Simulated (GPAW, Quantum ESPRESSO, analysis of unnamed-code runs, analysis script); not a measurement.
# Al2O3 (R-3c):V_O, transition levels from a 80-atom cell (Quantum ESPRESSO)

At which Fermi levels does V_O in Al2O3 (R-3c) change its charge? Model: a cell of 80 host atoms with 1 O taken out.

Program: Quantum ESPRESSO 7.5. Level of theory: Quantum ESPRESSO plane-wave DFT, PBEsol, GBRV 1.5 PBEsol potentials. Results are calculated unless marked as measured.

## Step 1: Starting point

The cell holds 79 atoms: 32 Al and 47 O. Its edges and angles: a = 10.292 Å, b = 10.292 Å, c = 10.292 Å, α = 55.4°, β = 55.4°, γ = 55.4°. It derives from Al2O3 (space group R-3c). Nearest the centre at fractional (0.625, 0.278, 0.472): Al2 at 1.86 Å, Al41 at 1.86 Å, Al52 at 1.98 Å, Al53 at 1.98 Å, O79 at 2.53 Å, O16 at 2.53 Å, O57 at 2.63 Å, O18 at 2.63 Å.

Coordinates:

```xyz
79
Lattice="4.7800 2.7597 8.6863 -4.7800 2.7597 8.6863 0.0000 -5.5194 8.6863" Properties=species:S:1:pos:R:3 pbc="T T T"
Al    0.0000    0.0000    8.4418
Al    0.0000    0.0000   11.1023
Al    0.0000    0.0000    1.9271
Al    0.0000    0.0000    4.5876
O     0.9281   -1.3799    5.4289
O     1.6590    0.1138    7.6005
O    -1.6590   -0.1138    5.4289
O     0.7310    1.4937    5.4289
O    -0.7310   -1.4937    7.6005
O    -0.9281    1.3799    7.6005
Al    0.0000   -2.7597   12.7850
Al    0.0000   -2.7597   15.4455
Al    0.0000   -2.7597    6.2703
Al    0.0000   -2.7597    8.9307
O     0.9281   -4.1396    9.7721
O     1.6590   -2.6459   11.9436
O    -1.6590   -2.8735    9.7721
O     0.7310   -1.2661    9.7721
O    -0.7310   -4.2534   11.9436
O    -0.9281   -1.3799   11.9436
Al   -2.3900    1.3799   12.7850
Al   -2.3900    1.3799   15.4455
Al   -2.3900    1.3799    6.2703
Al   -2.3900    1.3799    8.9307
O    -1.4619    0.0000    9.7721
O    -0.7310    1.4937   11.9436
O    -4.0490    1.2661    9.7721
O    -1.6590    2.8735    9.7721
O    -3.1210   -0.1138   11.9436
O    -3.3181    2.7597   11.9436
Al   -2.3900   -1.3799   17.1281
Al   -2.3900   -1.3799   19.7886
Al   -2.3900   -1.3799   10.6134
Al   -2.3900   -1.3799   13.2739
O    -1.4619   -2.7597   14.1152
O    -0.7310   -1.2661   16.2868
O    -4.0490   -1.4937   14.1152
O    -1.6590    0.1138   14.1152
O    -3.1210   -2.8735   16.2868
O    -3.3181    0.0000   16.2868
Al    2.3900    1.3799   12.7850
Al    2.3900    1.3799   15.4455
Al    2.3900    1.3799    6.2703
Al    2.3900    1.3799    8.9307
O     3.3181    0.0000    9.7721
O     4.0490    1.4937   11.9436
O     0.7310    1.2661    9.7721
O     3.1210    2.8735    9.7721
O     1.4619    2.7597   11.9436
Al    2.3900   -1.3799   17.1281
Al    2.3900   -1.3799   19.7886
Al    2.3900   -1.3799   10.6134
Al    2.3900   -1.3799   13.2739
O     3.3181   -2.7597   14.1152
O     4.0490   -1.2661   16.2868
O     0.7310   -1.4937   14.1152
O     3.1210    0.1138   14.1152
O     1.6590   -2.8735   16.2868
O     1.4619    0.0000   16.2868
Al    0.0000    2.7597   17.1281
Al    0.0000    2.7597   19.7886
Al    0.0000    2.7597   10.6134
Al    0.0000    2.7597   13.2739
O     0.9281    1.3799   14.1152
O     1.6590    2.8735   16.2868
O    -1.6590    2.6459   14.1152
O     0.7310    4.2534   14.1152
O    -0.7310    1.2661   16.2868
O    -0.9281    4.1396   16.2868
Al    0.0000    0.0000   21.4713
Al    0.0000    0.0000   24.1317
Al    0.0000    0.0000   14.9565
Al    0.0000    0.0000   17.6170
O     0.9281   -1.3799   18.4584
O     1.6590    0.1138   20.6299
O    -1.6590   -0.1138   18.4584
O     0.7310    1.4937   18.4584
O    -0.7310   -1.4937   20.6299
O    -0.9281    1.3799   20.6299
```

Screening for the image-charge correction: ε∞ = (3.30, 3.30, 3.26) along x, y and z, ε0 = (9.71, 9.71, 11.85) along x, y and z, from a response run on this crystal (DFPT, PBEsol, ph.x of Quantum ESPRESSO) at that run's own cell.

The cell's shortest repeat is 9.6 Å.

## Step 2: Quantum ESPRESSO: the charge states

Each charge needs its own total energy at its own relaxed structure. The first state starts from small random displacements of the atoms near the defect, and the others from the structure of a charge already relaxed. A uniform background keeps charged cells neutral.

Method: Quantum ESPRESSO plane-wave DFT, PBEsol, GBRV 1.5 PBEsol potentials. One state in full; the table below says how the others differ.

pw.in

```
&CONTROL
  calculation = 'relax'
  prefix = 'pwscf'
  outdir = './tmp'
  pseudo_dir = './pseudo'
  tprnfor = .true.
  disk_io = 'low'
  nstep = 70
  forc_conv_thr = 0.00097
  etot_conv_thr = 0.0001
/
&SYSTEM
  ibrav = 0
  nat = 79
  ntyp = 2
  ecutwfc = 40
  ecutrho = 324
  nbnd = 192
  occupations = 'fixed'
  tot_charge = 2
  nosym = .true.
/
&ELECTRONS
  conv_thr = 8d-08
  electron_maxstep = 100
  mixing_beta = 0.5
/
&IONS
  ion_dynamics = 'bfgs'
/
ATOMIC_SPECIES
Al    26.9815 al_pbesol_v1.uspp.F.UPF
O     15.9990 o_pbesol_v1.2.uspp.F.UPF
CELL_PARAMETERS angstrom
   4.7799813494    2.7597235716    8.6862846280
  -4.7799813494    2.7597235716    8.6862846280
   0.0000000000   -5.5194471434    8.6862846280
ATOMIC_POSITIONS crystal
Al     0.3239524844    0.3239524844    0.3239524844
Al     0.4297993924    0.4199595917    0.4269269415
[... 13 atom lines left out ...]
O      0.4730080204    0.1205751157    0.7764757754
[... 1 atom line left out ...]
O      0.3778385961    0.2249546780    0.5275956929
[... 22 atom lines left out ...]
Al     0.8265810417    0.3183073311    0.3278219960
[... 3 atom lines left out ...]
O      0.7217301968    0.0294872952    0.3696034805
[... 1 atom line left out ...]
O      0.5289455843    0.3801107858    0.2169621663
[... 4 atom lines left out ...]
Al     0.5771329907    0.0712328676    0.5696909200
Al     0.6801764817    0.1733852155    0.6716551706
[... 2 atom lines left out ...]
O      0.5245456948    0.3718520384    0.7277799002
O      0.8735750632    0.2173705527    0.5294233833
[... 6 atom lines left out ...]
O      0.7225092236    0.5259352098    0.3804917258
[... 14 atom lines left out ...]
O      0.7734766039    0.9710879276    0.6253686035
K_POINTS crystal
1
0.25 0.25 0.25 1.0
```

pp_potential.in

```
&INPUTPP
  prefix = 'pwscf'
  outdir = './tmp'
  filplot = 'potential.dat'
  plot_num = 11
/
&PLOT
  nfile = 1
  filepp(1) = 'potential.dat'
  iflag = 3
  output_format = 6
  fileout = 'potential.cube'
/
```

Command:

```bash
OMP_NUM_THREADS=1 mpirun -n 4 pw.x -in pw.in > pw.out
OMP_NUM_THREADS=1 mpirun -n 4 pp.x -in pp_potential.in > pp_potential.out
```

The program printed:

```text
[shortened: banners, details of potentials and solvers, and blank lines are left out]
     one sub-group per band group will be used
     scalapack distributed-memory algorithm (size of sub-group:  2*  2 procs)
     bravais-lattice index     =            0
     lattice parameter (alat)  =      19.4482  a.u.
     unit-cell volume          =    4639.5269 (a.u.)^3
     number of atoms/cell      =           79
     number of atomic types    =            2
     number of electrons       =       376.00
     number of Kohn-Sham states=          192
     kinetic-energy cutoff     =      40.0000  Ry
     charge density cutoff     =     324.0000  Ry
     scf convergence threshold =      8.0E-08
     mixing beta               =       0.5000
     number of iterations used =            8  plain     mixing
     energy convergence thresh.=      1.0E-04
     force convergence thresh. =      9.7E-04
     Exchange-correlation= SLA  PW   PSX  PSC
                           (   1   4  10   8   0   0   0)
     nstep                     =           70
     crystal axes: (cart. coord. in units of alat)
               a(1) = (   0.464457   0.268155   0.844022 )
               a(2) = (  -0.464457   0.268155   0.844022 )
               a(3) = (   0.000000  -0.536309   0.844022 )
     PseudoPot. # 1 for Al read from file:
     al_pbesol_v1.uspp.F.UPF
     Pseudo is Ultrasoft + core correction, Zval =  3.0
[...]
PseudoPot. # 2 for O  read from file:
     o_pbesol_v1.2.uspp.F.UPF
     Pseudo is Ultrasoft + core correction, Zval =  6.0
[...]
atomic species   valence    mass     pseudopotential
     Al                3.00    26.98150     Al( 1.00)
[...]
Total force =     0.005009     Total SCF correction =     0.000034
[...]
number of scf cycles    =  13
     number of bfgs steps    =  12
     energy             old  =   -1740.1806344870 Ry
     energy             new  =   -1740.1806937253 Ry
     CASE: energy            _new < energy            _old
     new trust radius        =       0.0036753255 bohr
[...]
ATOMIC_POSITIONS (crystal)
Al               0.3217760404        0.3213242334        0.3209977462
[...]
Self-consistent Calculation
     iteration #  1     ecut=    40.00 Ry     beta= 0.50
     total energy              =   -1740.18072689 Ry
     estimated scf accuracy    <       0.00001984 Ry
     iteration #  2     ecut=    40.00 Ry     beta= 0.50
[...]
total energy              =   -1740.18072829 Ry
     estimated scf accuracy    <          2.4E-09 Ry
     iteration #  6     ecut=    40.00 Ry     beta= 0.50
[...]
k = 0.0000 0.0000 0.2962 ( 19818 PWs)   bands (ev):
   -11.6725 -11.1706 -10.8157 -10.7439 -10.6658 -10.6458 -10.5958 -10.5844
[...]
highest occupied, lowest unoccupied level (ev):     7.2991   11.0007
!    total energy              =   -1740.18072829 Ry
     estimated scf accuracy    <          1.3E-10 Ry
[...]
convergence has been achieved in   6 iterations
     Forces acting on atoms (cartesian axes, Ry/au):
     atom    1 type  1   force =    -0.00002755   -0.00000816   -0.00017864
[...]
Total force =     0.003558     Total SCF correction =     0.000028
[...]
bfgs converged in  14 scf cycles and  13 bfgs steps
[...]
End of BFGS Geometry Optimization
     Final energy             =   -1740.1807282935 Ry
[...]
ATOMIC_POSITIONS (crystal)
Al               0.3217760404        0.3213242334        0.3209977462
[...]
JOB DONE.
```

Elapsed: 15 min, on 4 MPI ranks of Arm Neoverse V1, shared host; peak memory 2.4 GiB.

The runs, on 4 MPI ranks of Arm Neoverse V1, shared host:

| charge | moment held (μB) | k-points | occupations | outcome | force calls | largest force component (eV/Å) | time |
| --- | --- | --- | --- | --- | --- | --- | --- |
| +2 | no spin | one point at (¼, ¼, ¼) | fixed | converged | 14 | 0.016 | 15 min |
| 0 | no spin | one point at (¼, ¼, ¼) | fixed | converged | 14 | 0.020 | 14 min |
| +1 | 1 | one point at (¼, ¼, ¼) | fixed | converged | 12 | 0.022 | 27 min |

## Step 3: Corrections and levels

A charged cell interacts with its periodic copies and the background. The energy of a point charge, screened by the host's static dielectric constant, removes the leading part. The potential at far atoms (Gaussian weight of 0.7 Å), less the host's and less the model's, gives a shift, which enters times the charge.

The host is the defect-free supercell at the same k-points; band edges come from the unit cell, dense mesh. Chemical potentials: Al (fcc) and O (O2 molecule), in the same program.

Quantum ESPRESSO, by state, in eV:

| charge | moment (μB) | energy over the host, electrons at the valence top | point-charge term | shift at far sites | its spread | correction |
| --- | --- | --- | --- | --- | --- | --- |
| +2 | 0 | 437.641 | 0.908 | -0.204 | 0.084 | 0.500 |
| 0 | 0 | 443.273 | 0.000 | -0.109 | 0.018 | 0.000 |
| +1 | 1 | 440.440 | 0.227 | -0.157 | 0.036 | 0.070 |

Potentials at atomic sites for charge +2, some of the atoms:

| atom | distance from the model charge, at the starting site (Å) | potential less the host's (eV) | point-charge model (eV) |
| --- | --- | --- | --- |
| Al2 | 2.148 | -0.568 | -0.407 |
| O79 | 2.427 | -0.106 | -0.252 |
| O64 | 2.674 | -0.166 | -0.214 |
| O46 | 2.875 | -0.129 | -0.101 |
| Al63 | 3.584 | -0.040 | 0.036 |
| O7 | 3.907 | -0.568 | 0.073 |
| Al32 | 4.205 | -0.120 | 0.110 |
| Al13 | 4.344 | -0.001 | 0.109 |
| O8 | 4.521 | -0.123 | 0.124 |
| O27 | 4.604 | 0.002 | 0.146 |
| O19 | 4.759 | 0.028 | 0.114 |
| O17 | 4.834 | -0.039 | 0.139 |
| O69 | 5.062 | -0.040 | 0.151 |
| O68 | 5.134 | -0.013 | 0.117 |
| Al24 | 5.297 | -0.035 | 0.182 |
| O75 | 5.407 | -0.170 | 0.151 |

Levels between the charges obtained, the lowest state of each, in eV from the valence top:

| level | corrected | uncorrected |
| --- | --- | --- |
| (+2/+1) | 2.368 | 2.798 |
| (+1/0) | 2.764 | 2.833 |

Limit set by the element alone; other compounds of these elements are not counted. Chemical potentials from the elements' reference states: Al 0.00 eV, O -5.17 eV. Formation energy by charge state (Al-rich; gap 5.99 eV):

| charge | at valence top (eV) | at conduction bottom (eV) | correction included (eV) |
| --- | --- | --- | --- |
| +2 | -3.48 | 8.50 | 0.50 |
| +1 | -1.11 | 4.88 | 0.07 |
| 0 | 1.66 | 1.66 | 0.00 |

```json
{"Fermi level (eV)": "0.00", "lowest formation energy (eV)": "-3.48"}
{"Fermi level (eV)": "0.54", "lowest formation energy (eV)": "-2.39"}
{"Fermi level (eV)": "1.09", "lowest formation energy (eV)": "-1.30"}
{"Fermi level (eV)": "1.63", "lowest formation energy (eV)": "-0.21"}
{"Fermi level (eV)": "2.18", "lowest formation energy (eV)": "0.87"}
{"Fermi level (eV)": "2.72", "lowest formation energy (eV)": "1.61"}
{"Fermi level (eV)": "3.27", "lowest formation energy (eV)": "1.66"}
{"Fermi level (eV)": "3.81", "lowest formation energy (eV)": "1.66"}
{"Fermi level (eV)": "4.36", "lowest formation energy (eV)": "1.66"}
{"Fermi level (eV)": "4.90", "lowest formation energy (eV)": "1.66"}
{"Fermi level (eV)": "5.44", "lowest formation energy (eV)": "1.66"}
{"Fermi level (eV)": "5.99", "lowest formation energy (eV)": "1.66"}
```

Limit set by the element alone; other compounds of these elements are not counted. Chemical potentials from the elements' reference states: O 0.00 eV, Al -7.75 eV. Formation energies (O-rich), with the Fermi level at the valence top and at the conduction bottom (gap 5.99 eV):

| charge | at valence top (eV) | at conduction bottom (eV) | correction included (eV) |
| --- | --- | --- | --- |
| +2 | 1.69 | 13.67 | 0.50 |
| +1 | 4.06 | 10.05 | 0.07 |
| 0 | 6.82 | 6.82 | 0.00 |

| Fermi level (eV) | lowest formation energy (eV) |
| --- | --- |
| 0.00 | 1.69 |
| 0.54 | 2.78 |
| 1.09 | 3.87 |
| 1.63 | 4.96 |
| 2.18 | 6.04 |
| 2.72 | 6.78 |
| 3.27 | 6.82 |
| 3.81 | 6.82 |
| 4.36 | 6.82 |
| 4.90 | 6.82 |
| 5.44 | 6.82 |
| 5.99 | 6.82 |

## Step 4: Outcome

| Quantity | Value |
| --- | --- |
| gap of the host | 5.99 eV |
| level (plus 2/plus 1) | 2.37 eV above the valence top |
| level (plus 1/0) | 2.76 eV above the valence top |
| formation energy at charge plus 2, Fermi level at the valence top, the exchanged atoms from their elements | 1.69 eV |
| formation energy at charge plus 1, Fermi level at the valence top, the exchanged atoms from their elements | 4.06 eV |
| formation energy at charge 0, Fermi level at the valence top, the exchanged atoms from their elements | 6.82 eV |

In words: With Quantum ESPRESSO, V_O has (+2/+1) at 2.37 and (+1/0) at 2.76 eV above the valence top, in a gap of 5.99 eV (charges 0 to +2 were run). The largest correction, 0.500 eV at charge +2, is 0.908 eV from the point charge and -0.409 eV from the shift. The potential shift scatters over the far sites; times the charge that is up to 0.17 eV, a measure of how far the corrections hold. Under Al-rich conditions the lowest formation energy of the charges run is negative for Fermi levels from 0.00 to 1.74 eV. The elemental reference is the O2 molecule, taken at 0 K, with no correction of the binding and no zero-point energy. Limits: one k-point off the zone centre stands for the whole zone; PBEsol makes the gap too small and tends to spread out bound carriers.

[Logs are printed without paths, hosts, clocks, repeated set-up lines and the standing remarks that a program may print on its own settings, such as how far it seeks lower states.]

[Hosts, paths, dates, database ids (printed as entryN), source tags and the programs' standing remarks are cut or masked in the printed files.]

[Where a table of states has a column of steps, it counts the stored structures, which are thinned; the runs took as many ionic steps or more.]

[For some hosts the program warned that the k-mesh of the response run may be too coarse for force constants and the static dielectric constant; such warnings are not shown here.]
